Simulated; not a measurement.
# V_N-Pt_Ga in GaN (F-43m), charge +2

One charge state (+2) of a complex in GaN (F-43m), run in a cell of 54 host atoms with 1 site emptied and Pt put on another atom's site.

Method: plane-wave PAW DFT, r2SCAN; relaxation and single points of a defect supercell at fixed charge in a uniform background.

## Step 1: The starting structure

The cell holds 53 atoms: 26 Ga, 26 N and 1 Pt. Its edges and angles: a = 9.542 Å, b = 9.542 Å, c = 9.542 Å, α = 60.0°, β = 60.0°, γ = 60.0°. It derives from GaN (space group F-43m). Nearest the centre at fractional (0.375, 0.375, 0.542): Pt28 at 0.97 Å, N24 at 2.45 Å, Ga44 at 2.45 Å, Ga32 at 2.45 Å, Ga27 at 2.45 Å, N12 at 2.45 Å, N29 at 2.45 Å, Ga46 at 3.33 Å. The cell carries charge +2.

As a file:

```xyz
53
Lattice="0.0000 6.7473 6.7473 6.7473 0.0000 6.7473 6.7473 6.7473 0.0000" Properties=species:S:1:pos:R:3 pbc="T T T"
Ga    0.0000    0.0000    0.0000
N     1.1245    1.1245    1.1245
Ga    2.2491    2.2491    0.0000
N     3.3736    3.3736    1.1245
Ga    4.4982    4.4982    0.0000
N     5.6227    5.6227    1.1245
Ga    2.2491    0.0000    2.2491
N     3.3736    1.1245    3.3736
Ga    4.4982    2.2491    2.2491
N     5.6227    3.3736    3.3736
Ga    6.7473    4.4982    2.2491
N     7.8718    5.6227    3.3736
Ga    4.4982    0.0000    4.4982
N     5.6227    1.1245    5.6227
Ga    6.7473    2.2491    4.4982
N     7.8718    3.3736    5.6227
Ga    8.9964    4.4982    4.4982
N    10.1209    5.6227    5.6227
Ga    0.0000    2.2491    2.2491
N     1.1245    3.3736    3.3736
Ga    2.2491    4.4982    2.2491
N     3.3736    5.6227    3.3736
Ga    4.4982    6.7473    2.2491
N     5.6227    7.8718    3.3736
Ga    2.2491    2.2491    4.4982
N     3.3736    3.3736    5.6227
Ga    4.4982    4.4982    4.4982
Pt    6.7473    6.7473    4.4982
N     7.8718    7.8718    5.6227
Ga    4.4982    2.2491    6.7473
N     5.6227    3.3736    7.8718
Ga    6.7473    4.4982    6.7473
N     7.8718    5.6227    7.8718
Ga    8.9964    6.7473    6.7473
N    10.1209    7.8718    7.8718
Ga    0.0000    4.4982    4.4982
N     1.1245    5.6227    5.6227
Ga    2.2491    6.7473    4.4982
N     3.3736    7.8718    5.6227
Ga    4.4982    8.9964    4.4982
N     5.6227   10.1209    5.6227
Ga    2.2491    4.4982    6.7473
N     3.3736    5.6227    7.8718
Ga    4.4982    6.7473    6.7473
N     5.6227    7.8718    7.8718
Ga    6.7473    8.9964    6.7473
N     7.8718   10.1209    7.8718
Ga    4.4982    4.4982    8.9964
N     5.6227    5.6227   10.1209
Ga    6.7473    6.7473    8.9964
N     7.8718    7.8718   10.1209
Ga    8.9964    8.9964    8.9964
N    10.1209   10.1209   10.1209
```

Screening for the image-charge correction: ε∞ = 6.00, ε0 = 10.56, computed on the host (DFPT, PBEsol, on the r2SCAN cell), and a cell off the functional's own equilibrium shifts the ionic part.

The cell's shortest repeat is 9.5 Å.

## Step 2: Relaxation, r2SCAN

Each atom starts 0.05 Å or so off its site in a random direction: a symmetric start keeps its symmetry, and would miss off-centre moves and Jahn–Teller distortions. Forces are taken on a 2×2×2 shifted mesh. The cell holds 2 electrons fewer than the neutral one, with a uniform background that keeps it neutral on the whole.

Input file qp2.relax/input.yaml:

```yaml
crystal:
  lattice:
    - [0.0, 6.74729083, 6.74729083]
    - [6.74729083, 0.0, 6.74729083]
    - [6.74729083, 6.74729083, 0.0]
  atoms:
    - { symbol: Ga, position: [0.0, 0.0, 0.0] }
    - { symbol: "N", position: [0.08333333, 0.08333333, 0.08333333] }
    - { symbol: Ga, position: [0.0, 0.0, 0.33333333] }
    - { symbol: "N", position: [0.08333333, 0.08333333, 0.41666667] }
    - { symbol: Ga, position: [0.0, 0.0, 0.66666667] }
    - { symbol: "N", position: [0.08333333, 0.08333333, 0.75] }
    - { symbol: Ga, position: [0.0, 0.33333333, 0.0] }
    - { symbol: "N", position: [0.08333333, 0.41666667, 0.08333333] }
    - { symbol: Ga, position: [0.0, 0.33333333, 0.33333333] }
    - { symbol: "N", position: [0.08333333, 0.41666667, 0.41666667] }
    - { symbol: Ga, position: [0.0, 0.33333333, 0.66666667] }
    - { symbol: "N", position: [0.08333333, 0.41666667, 0.75] }
    - { symbol: Ga, position: [0.0, 0.66666667, 0.0] }
    - { symbol: "N", position: [0.08333333, 0.75, 0.08333333] }
    - { symbol: Ga, position: [0.0, 0.66666667, 0.33333333] }
    - { symbol: "N", position: [0.08333333, 0.75, 0.41666667] }
    - { symbol: Ga, position: [0.0, 0.66666667, 0.66666667] }
    - { symbol: "N", position: [0.08333333, 0.75, 0.75] }
    - { symbol: Ga, position: [0.33333333, 0.0, 0.0] }
    - { symbol: "N", position: [0.41666667, 0.08333333, 0.08333333] }
    - { symbol: Ga, position: [0.33333333, 0.0, 0.33333333] }
    - { symbol: "N", position: [0.41666667, 0.08333333, 0.41666667] }
    - { symbol: Ga, position: [0.33333333, 0.0, 0.66666667] }
    - { symbol: "N", position: [0.41666667, 0.08333333, 0.75] }
    - { symbol: Ga, position: [0.33333333, 0.33333333, 0.0] }
    - { symbol: "N", position: [0.41666667, 0.41666667, 0.08333333] }
    - { symbol: Ga, position: [0.33333333, 0.33333333, 0.33333333] }
    - { symbol: Pt, position: [0.33333333, 0.33333333, 0.66666667] }
    - { symbol: "N", position: [0.41666667, 0.41666667, 0.75] }
    - { symbol: Ga, position: [0.33333333, 0.66666667, 0.0] }
    - { symbol: "N", position: [0.41666667, 0.75, 0.08333333] }
    - { symbol: Ga, position: [0.33333333, 0.66666667, 0.33333333] }
    - { symbol: "N", position: [0.41666667, 0.75, 0.41666667] }
    - { symbol: Ga, position: [0.33333333, 0.66666667, 0.66666667] }
    - { symbol: "N", position: [0.41666667, 0.75, 0.75] }
    - { symbol: Ga, position: [0.66666667, 0.0, 0.0] }
    - { symbol: "N", position: [0.75, 0.08333333, 0.08333333] }
    - { symbol: Ga, position: [0.66666667, 0.0, 0.33333333] }
    - { symbol: "N", position: [0.75, 0.08333333, 0.41666667] }
    - { symbol: Ga, position: [0.66666667, 0.0, 0.66666667] }
    - { symbol: "N", position: [0.75, 0.08333333, 0.75] }
    - { symbol: Ga, position: [0.66666667, 0.33333333, 0.0] }
    - { symbol: "N", position: [0.75, 0.41666667, 0.08333333] }
    - { symbol: Ga, position: [0.66666667, 0.33333333, 0.33333333] }
    - { symbol: "N", position: [0.75, 0.41666667, 0.41666667] }
    - { symbol: Ga, position: [0.66666667, 0.33333333, 0.66666667] }
    - { symbol: "N", position: [0.75, 0.41666667, 0.75] }
    - { symbol: Ga, position: [0.66666667, 0.66666667, 0.0] }
    - { symbol: "N", position: [0.75, 0.75, 0.08333333] }
    - { symbol: Ga, position: [0.66666667, 0.66666667, 0.33333333] }
    - { symbol: "N", position: [0.75, 0.75, 0.41666667] }
    - { symbol: Ga, position: [0.66666667, 0.66666667, 0.66666667] }
    - { symbol: "N", position: [0.75, 0.75, 0.75] }
  host:
    repeats: [3, 3, 3]
    atoms:
      - { symbol: Ga, position: [0.0, 0.0, 0.0] }
      - { symbol: "N", position: [0.25, 0.25, 0.25] }
total_charge: 2
basis:
  ecutwfc: 500
  xc_grid: 2
hamiltonian:
  xc: r2scan
  pseudopotentials: { kind: paw, paw: { folder: soft_1 } }
kpoints:
  mp_grid: { grid: [2, 2, 2], shift: [0.5, 0.5, 0.5] }
scf:
  occupations: { method: fixed }
  max_iter: 80
output:
  forces: true
  charged_corrections:
    epsilon: 6.0
    static_epsilon: 10.56
    defect_position: [0.375, 0.375, 0.541667]
relax:
  f_tol: 0.02
  max_steps: 80
  random_displacement: { amplitude: 0.05, seed: 9722 }
checkpoint:
  write: "../qp2.relax.run"
  compress: false
  write_wavefunctions: true
  write_every: 100000
```

The run is started by

```bash
$ dft run input.yaml --threads 4 --pin off --max-ram 15073MiB --backend cpu --events-out ev --progress --plain --runs-dir out
```

Numbers of over 12 decimals in the logs are rounded to 6 here.

The log of the run:

```text
[... repeated set-up lines and file paths are left out, and long positions are rounded to six places ...]
Engine: dft, aarch64-unknown-linux-gnu
Pseudopotentials: kind: paw
Pseudopotential: Ga, paw, valence charge 13, recommended cutoff 500 eV (meta_gga), soft_1/Ga.paw
Pseudopotential: N, paw, valence charge 5, recommended cutoff 500 eV (meta_gga), soft_1/N.paw
Pseudopotential: Pt, paw, valence charge 18, recommended cutoff 500 eV (meta_gga), soft_1/Pt.paw
Functional definition: r2SCAN
  parameter k0 = 0.174
  parameter k1 = 0.065
  parameter a1 = 4.9479
  exchange = r2scan_x(k0 = k0, k1 = k1, a1 = a1)
  correlation = r2scan_c
Crystal: 53 atoms, lattice volume = 614.353 Å³
Basis set: ecut = 500 eV, 15593 PW (Γ), exchange–correlation on 144×144×144 points (8 copies of the dense FFT grid, shifted against one another)
Bands: 295, of which v1, the nominal top of the filled ones, is band 242 counted from 1 (241 counted from 0)
Symmetry: 1 space group operations
k-points: 4 of 8 (time reversal used)
Non-local potential: Ga, projectors of the file, l = 0: 2, l = 1: 2, l = 2: 3, l = 3: 1
Non-local potential: N, projectors of the file, l = 0: 2, l = 1: 2, l = 2: 1
Non-local potential: Pt, projectors of the file, l = 0: 3, l = 1: 2, l = 2: 2, l = 3: 1
PAW form: soft (Blöchl's): semilocal exchange-correlation on the pseudo side does not see the compensation charge
PAW frozen core: Ga, regenerated for the run's functional (the file was generated under x = pbe(κ = 0.804, μ = 0.219515), c = pbe(β = 0.066725))
PAW frozen core: N, regenerated for the run's functional (the file was generated under x = pbe(κ = 0.804, μ = 0.219515), c = pbe(β = 0.066725))
PAW frozen core: Pt, regenerated for the run's functional (the file was generated under x = pbe(κ = 0.804, μ = 0.219515), c = pbe(β = 0.066725))
PAW one-centre angular grid: Ga, 590 points (default); XC on 160 Gauss nodes
PAW one-centre angular grid: N, 302 points (default); XC on 160 Gauss nodes
PAW one-centre angular grid: Pt, 590 points (default); XC on 160 Gauss nodes
Initial density: superposition of atomic densities (chi_scale 0.1, normalization cell, long waves kept (reshape's long-wave potential 0.17 eV rms))
Initial wavefunctions: pseudopotential atomic-orbital guess
Functional: x = r2scan, c = r2scan; τ floored in thin density (d = 2e-4 eV/Å³)
SCF iter   1: F=—  HF=-121160.994647 eV  |F-HF|=—  |Δ(HF+E_count)|=         —  Δρ=1.37e-1  dr2=1.21e2  dr2_τ=9.54e0  ethr=3.10e-3  ⟨swp⟩=4.5  Hψ=3101  notcnv=0  defer=201
preconditioner: auto → Resta (q_TF=auto, 2.622 Å⁻¹)  ε∞=4.4  [insulator: Δε(μ)=0.376 eV  Ē_g=17.837 eV  n_scr=168 (ndim 8)  ℏωp=32.7 eV  f_vac=0.000  ε∞_Penn≈4.4]
SCF iter   2: F=—  HF=-121139.548994 eV  |F-HF|=—  |Δ(HF+E_count)|=    2.14e1  Δρ=6.40e-2  dr2=2.17e1  dr2_τ=5.81e0  ethr=3.10e-3  ⟨swp⟩=3.0  Hψ=2290  notcnv=0  defer=204
SCF iter   3: F=—  HF=-121138.439540 eV  |F-HF|=—  |Δ(HF+E_count)|=    1.11e0  Δρ=3.53e-2  dr2=7.55e0  dr2_τ=9.69e-1  ethr=3.10e-3  ⟨swp⟩=3.0  Hψ=2285  notcnv=0  defer=203
SCF iter   4: F=—  HF=-121137.643038 eV  |F-HF|=—  |Δ(HF+E_count)|=   7.97e-1  Δρ=1.03e-2  dr2=6.32e-1  dr2_τ=9.22e-2  ethr=1.56e-3  ⟨swp⟩=2.0  Hψ=1345  notcnv=0  defer=204
SCF iter   5: F=—  HF=-121137.653715 eV  |F-HF|=—  |Δ(HF+E_count)|=   1.07e-2  Δρ=4.19e-3  dr2=1.14e-1  dr2_τ=9.68e-3  ethr=1.31e-4  ⟨swp⟩=2.0  Hψ=1947  notcnv=0  defer=204
SCF iter   6: F=—  HF=-121137.682916 eV  |F-HF|=—  |Δ(HF+E_count)|=   2.92e-2  Δρ=2.63e-3  dr2=4.42e-2  dr2_τ=4.91e-3  ethr=2.36e-5  ⟨swp⟩=2.5  Hψ=1950  notcnv=0  defer=204
SCF iter   7: F=—  HF=-121137.682754 eV  |F-HF|=—  |Δ(HF+E_count)|=   1.61e-4  Δρ=5.81e-4  dr2=2.47e-3  dr2_τ=3.63e-4  ethr=9.13e-6  ⟨swp⟩=2.2  Hψ=1948  notcnv=0  defer=204
SCF iter   8: F=—  HF=-121137.682573 eV  |F-HF|=—  |Δ(HF+E_count)|=   1.81e-4  Δρ=1.85e-4  dr2=1.88e-4  dr2_τ=2.93e-5  ethr=5.10e-7  ⟨swp⟩=2.0  Hψ=2131  notcnv=0  defer=204
SCF iter   9: F=—  HF=-121137.682706 eV  |F-HF|=—  |Δ(HF+E_count)|=   1.33e-4  Δρ=7.61e-5  dr2=3.73e-5  dr2_τ=4.12e-6  ethr=3.88e-8  ⟨swp⟩=2.0  Hψ=1939  notcnv=0  defer=204
SCF iter  10: F=—  HF=-121137.682720 eV  |F-HF|=—  |Δ(HF+E_count)|=   1.43e-5  Δρ=4.03e-5  dr2=1.04e-5  dr2_τ=1.52e-6  ethr=2.07e-9  ⟨swp⟩=4.0  Hψ=3602  notcnv=0
SCF iter  11: F=-121137.682720 eV  HF=-121137.682720 eV  |F-HF|=2.29e-8  |Δ(HF+E_count)|=   5.43e-7  Δρ=1.13e-5  dr2=6.66e-7  dr2_τ=6.86e-8  ethr=2.07e-9  ⟨swp⟩=3.0  Hψ=3116  notcnv=0
SCF 1 converged in 11 iterations: F = -121137.682720 eV  dr2 = 6.66e-7
  greatest PAW one-centre occupation: 1.000 electrons in one spin orbital (limit 2), on the Pt atom at site 27 (counted from 0), in its partial waves of l = 0
relax step   1: F+E_penalty+E_count = -121137.68271960 eV  Δ(F+E_penalty+E_count) = +0.000e0 eV  max|allowed force component| = 1.894e0 eV/Å  Δτ_max = 0.0000 Å  (11 SCF iters, dr2 threshold 1.00e-5 eV, accepted)
[... the SCF cycles and remarks between the steps are left out from here to the last step ...]
relax step   2: F+E_penalty+E_count = -121139.08158180 eV  Δ(F+E_penalty+E_count) = -1.399e0 eV  max|allowed force component| = 8.601e-1 eV/Å  Δτ_max = 0.0688 Å  (7 SCF iters, dr2 threshold 1.00e-4 eV, accepted)
relax step   3: F+E_penalty+E_count = -121139.44422268 eV  Δ(F+E_penalty+E_count) = -3.626e-1 eV  max|allowed force component| = 1.943e-1 eV/Å  Δτ_max = 0.0409 Å  (7 SCF iters, dr2 threshold 4.62e-5 eV, accepted)
relax step   4: F+E_penalty+E_count = -121139.45316255 eV  Δ(F+E_penalty+E_count) = -8.940e-3 eV  max|allowed force component| = 1.003e-1 eV/Å  Δτ_max = 0.0150 Å  (7 SCF iters, dr2 threshold 2.36e-6 eV, accepted)
relax step   5: F+E_penalty+E_count = -121139.46789203 eV  Δ(F+E_penalty+E_count) = -1.473e-2 eV  max|allowed force component| = 1.367e-1 eV/Å  Δτ_max = 0.0538 Å  (9 SCF iters, dr2 threshold 6.29e-7 eV, accepted)
relax step   6: F+E_penalty+E_count = -121139.47213755 eV  Δ(F+E_penalty+E_count) = -4.246e-3 eV  max|allowed force component| = 3.625e-1 eV/Å  Δτ_max = 0.1121 Å  (8 SCF iters, dr2 threshold 4.98e-6 eV, accepted)
relax step   7: F+E_penalty+E_count = -121139.49097823 eV  Δ(F+E_penalty+E_count) = -1.884e-2 eV  max|allowed force component| = 2.578e-1 eV/Å  Δτ_max = 0.0787 Å  (7 SCF iters, dr2 threshold 1.00e-4 eV, accepted)
relax step   8: F+E_penalty+E_count = -121139.46542791 eV  Δ(F+E_penalty+E_count) = +2.555e-2 eV  max|allowed force component| = 5.092e-1 eV/Å  Δτ_max = 0.0578 Å  (7 SCF iters, dr2 threshold 3.36e-5 eV, rejected (line search))
relax step   9: F+E_penalty+E_count = -121139.50338297 eV  Δ(F+E_penalty+E_count) = -1.240e-2 eV  max|allowed force component| = 4.333e-2 eV/Å  Δτ_max = 0.0278 Å  (9 SCF iters, accepted)
relax step  10: F+E_penalty+E_count = -121139.50488123 eV  Δ(F+E_penalty+E_count) = -1.498e-3 eV  max|allowed force component| = 3.237e-2 eV/Å  Δτ_max = 0.0122 Å  (8 SCF iters, accepted)
relax step  11: F+E_penalty+E_count = -121139.50591972 eV  Δ(F+E_penalty+E_count) = -1.038e-3 eV  max|allowed force component| = 2.244e-2 eV/Å  Δτ_max = 0.0152 Å  (8 SCF iters, accepted)
SCF iter   1: F=—  HF=-121139.498830 eV  |F-HF|=—  |Δ(HF+E_count)|=         —  Δρ=1.97e-3  dr2=1.49e-2  dr2_τ=2.13e-2  ethr=2.99e-5  ⟨swp⟩=5.0  Hψ=2703  notcnv=0  defer=204
SCF iter   2: F=—  HF=-121139.506456 eV  |F-HF|=—  |Δ(HF+E_count)|=   7.63e-3  Δρ=9.03e-4  dr2=1.94e-3  dr2_τ=2.34e-4  ethr=3.08e-6  ⟨swp⟩=2.0  Hψ=2268  notcnv=0  defer=204
SCF iter   3: F=—  HF=-121139.506532 eV  |F-HF|=—  |Δ(HF+E_count)|=   7.60e-5  Δρ=3.70e-4  dr2=5.88e-4  dr2_τ=7.56e-5  ethr=4.01e-7  ⟨swp⟩=2.0  Hψ=1942  notcnv=0  defer=204
SCF iter   4: F=—  HF=-121139.506610 eV  |F-HF|=—  |Δ(HF+E_count)|=   7.85e-5  Δρ=1.10e-4  dr2=7.96e-5  dr2_τ=1.18e-5  ethr=1.21e-7  ⟨swp⟩=2.0  Hψ=1969  notcnv=0  defer=195
SCF iter   5: F=—  HF=-121139.506581 eV  |F-HF|=—  |Δ(HF+E_count)|=   2.93e-5  Δρ=5.88e-5  dr2=2.57e-5  dr2_τ=3.70e-6  ethr=1.64e-8  ⟨swp⟩=2.0  Hψ=1966  notcnv=0  defer=182
SCF iter   6: F=—  HF=-121139.506582 eV  |F-HF|=—  |Δ(HF+E_count)|=   1.50e-6  Δρ=2.73e-5  dr2=5.40e-6  dr2_τ=8.45e-7  ethr=5.30e-9  ⟨swp⟩=2.0  Hψ=1962  notcnv=0  defer=182
SCF iter   7: F=—  HF=-121139.506582 eV  |F-HF|=—  |Δ(HF+E_count)|=   2.93e-8  Δρ=7.23e-6  dr2=3.57e-7  dr2_τ=2.01e-8  ethr=1.12e-9  ⟨swp⟩=2.0  Hψ=1856  notcnv=0  defer=182
SCF iter   8: F=—  HF=-121139.506583 eV  |F-HF|=—  |Δ(HF+E_count)|=   1.86e-7  Δρ=4.04e-6  dr2=1.16e-7  dr2_τ=1.37e-8  ethr=2.07e-11  ⟨swp⟩=4.0  Hψ=4056  notcnv=0
SCF iter   9: F=-121139.506583 eV  HF=-121139.506583 eV  |F-HF|=3.25e-9  |Δ(HF+E_count)|=   5.84e-9  Δρ=1.09e-6  dr2=8.28e-9  dr2_τ=9.41e-10  ethr=2.07e-11  ⟨swp⟩=3.2  Hψ=3129  notcnv=0
SCF 12 converged in 9 iterations: F = -121139.506583 eV  dr2 = 8.28e-9
relax step  12: F+E_penalty+E_count = -121139.50658257 eV  Δ(F+E_penalty+E_count) = -6.629e-4 eV  max|allowed force component| = 1.325e-2 eV/Å  Δτ_max = 0.0194 Å  (9 SCF iters, accepted)
NSCF: frozen V_eff on 4 k-points
the band table was solved once a step of the walk had ended and its energy, with any forces and stress, was formed, with the checks that follow a solve (4588 applications of the Hamiltonian). They found nothing against the state; [...]
iter 1 solved again at ethr=1.70e-12 eV; its pass at ethr=3.10e-3 eV (dr2=8.23e-9 eV) is discarded
SCF iter   1: F=—  HF=-121139.506583 eV  |F-HF|=—  |Δ(HF+E_count)|=         —  Δρ=1.09e-6  dr2=8.28e-9  dr2_τ=9.40e-10  ethr=1.70e-12  ⟨swp⟩=2.0  Hψ=4196  notcnv=0
SCF iter   2: F=-121139.506583 eV  HF=-121139.506583 eV  |F-HF|=1.75e-10  |Δ(HF+E_count)|=  2.33e-10  Δρ=5.03e-7  dr2=1.84e-9  dr2_τ=1.93e-10  ethr=1.70e-12  ⟨swp⟩=3.0  Hψ=2957  notcnv=0
SCF 13 converged in 2 iterations: F = -121139.506583 eV  dr2 = 1.84e-9
NSCF: frozen V_eff on 4 k-points
the band table was solved once a step of the walk had ended and its energy, with any forces and stress, was formed, with the checks that follow a solve (3510 applications of the Hamiltonian). They found nothing against the state; [...]
SCF converged after 2 iterations
Free energy (F): -121139.506583 eV
Harris-Foulkes:  -121139.506583 eV  (|F-HF|=1.75e-10)
Internal energy: -121139.506583 eV  (E = F + TS)
E sigma→0 (E₀):  -121139.506583 eV
Fermi energy:    10.275862 eV
--- Per-component energies (eV) ---
  E_band       = -725.720052
  E_kinetic    = 6811.748697
  E_local      = -38907.145598  (includes V_loc(G=0)·N_el)
  E_nonlocal   = -1178.398287
  E_hartree    = 24153.781613
  E_xc         = -3207.783064
  E_vxc        = -3905.511715  (∫ρ·V_xc dr)
  E_paw        = -65176.663532  (= ΣΔE_a)
  E_vpaw       = -12070.645953  (= ΣTr[D̂ρ^β])
  E_aug_tail   = 0.001205  (compensation charges beyond the density's cutoff)
  E_vtau       = 216.668302  (kinetic-family band-sum trace: ∫τ·v_τ [+ j·A + Jᵃ·Aᵃ] dr)
  E_ewald      = -43617.067617
  E_core_change = -17.980001  (= ΣΔE_core)
  E_smearing   = -0.000000  (= −TS)
  E_closure    = -0.000000  (closes the sum)
  E_deformation_potential = 36.255217  (in the stress; not in F)
  Σ components = -121139.506583   (vs F -121139.506583, Δ=0.00e0)
--- Forces (eV/Å), atoms counted from 1 ---
  atom   1  Ga    -0.00204566     0.00009207     0.00110218
  atom   2  N     -0.00059594    -0.00014602     0.00044795
  [... 7 atoms left out ...]
  atom  10  N     -0.00102736     0.00305113     0.00691362
  atom  11  Ga     0.00105297     0.00317931     0.00019384
  atom  12  N     -0.00765857    -0.00205186    -0.00498469
  [... 9 atoms left out ...]
  atom  22  N      0.00404292     0.00036778     0.00715255
  [... 1 atom left out ...]
  atom  24  N      0.00444052    -0.01020316     0.00054637
  [... 2 atoms left out ...]
  atom  27  Ga    -0.00545750    -0.00810814    -0.00965190
  atom  28  Pt     0.00124628     0.00390316    -0.00854326
  atom  29  N     -0.00245157     0.00167085     0.01327096
  [... 2 atoms left out ...]
  atom  32  Ga     0.00656061    -0.00134581     0.00288103
  [... 11 atoms left out ...]
  atom  44  Ga    -0.00012900     0.00587892     0.00296895
  [... 9 atoms left out ...]
  max |Σ_I F_I| component: 6.20e-3 eV/Å
--- Charged-cell corrections in eV (Makov–Payne, q = +2.000 e, ε = 10.560) ---
  F (periodic)     = -121139.506583  (uncorrected; the corrections below are reported, never added to it)
  E_corr1          = +0.926584  (monopole, q²α_M/2εL)
  F Makov-Payne    = -121138.579999  (F + E_corr1; no measured alignment; for a localised charge, not one spread in a band: unchecked)
  no potential alignment in this run, which stands beside a crystal: run the host's input off dft write-host-input, and read the two finished runs by dft place-levels (neither reads a slab, a wire or a sheet, whose cell leaves a vacuum)
--- Band table (eV) ---
  k-point 0: bands = ["-90.8368", "-44.5331", "-44.3963", "-44.1851", [... 287 left out ...] "18.7969", "18.8851", "18.9558", "19.1468"]
  k-point 1: bands = ["-90.8368", "-44.5331", "-44.3963", "-44.1851", [... 287 left out ...] "18.6182", "18.7341", "18.7891", "18.8747"]
  [... further k-points left out ...]
--- Relaxed structure (12 steps of the walk, 11 accepted, 0 SCFs on fresh bases) ---
  F+E_penalty+E_count = -121139.50658257 eV   max|allowed force component| = 1.325e-2 eV/Å
  atoms:
    - { symbol: Ga, position: [-0.000980, -0.000317, 0.001206] }
    - { symbol: N, position: [0.083042, 0.083672, 0.083515] }
    [... 7 atoms left out ...]
    - { symbol: N, position: [0.081874, 0.418225, 0.418168] }
    - { symbol: Ga, position: [-0.002308, 0.331379, 0.668367] }
    - { symbol: N, position: [0.077726, 0.420750, 0.750786] }
    [... 9 atoms left out ...]
    - { symbol: N, position: [0.417563, 0.082482, 0.418157] }
    [... 1 atom left out ...]
    - { symbol: N, position: [0.420090, 0.078226, 0.750822] }
    [... 2 atoms left out ...]
    - { symbol: Ga, position: [0.324839, 0.325431, 0.328552] }
    - { symbol: Pt, position: [0.342961, 0.343612, 0.636669] }
    - { symbol: N, position: [0.418743, 0.419538, 0.745964] }
    [... 2 atoms left out ...]
    - { symbol: Ga, position: [0.325913, 0.678018, 0.337169] }
    [... 11 atoms left out ...]
    - { symbol: Ga, position: [0.677490, 0.326538, 0.337059] }
    [... 9 atoms left out ...]
```

Run time: 11 min. Hardware: 4 threads of Arm Neoverse V2, shared host; peak memory 5.2 GiB.

(Continued in part 2 of 2.)

[Logs are printed without paths, hosts, clocks, repeated set-up lines and the standing remarks that a program may print on its own settings, such as how far it seeks lower states.]

[Hosts, paths, dates, database ids (printed as entryN), source tags and the programs' standing remarks are cut or masked in the printed files.]

[A defect's name tells the site on which it was built; relaxed atoms can leave that site.]

[For some hosts the program warned that the k-mesh of the response run may be too coarse for force constants and the static dielectric constant; such warnings are not shown here.]
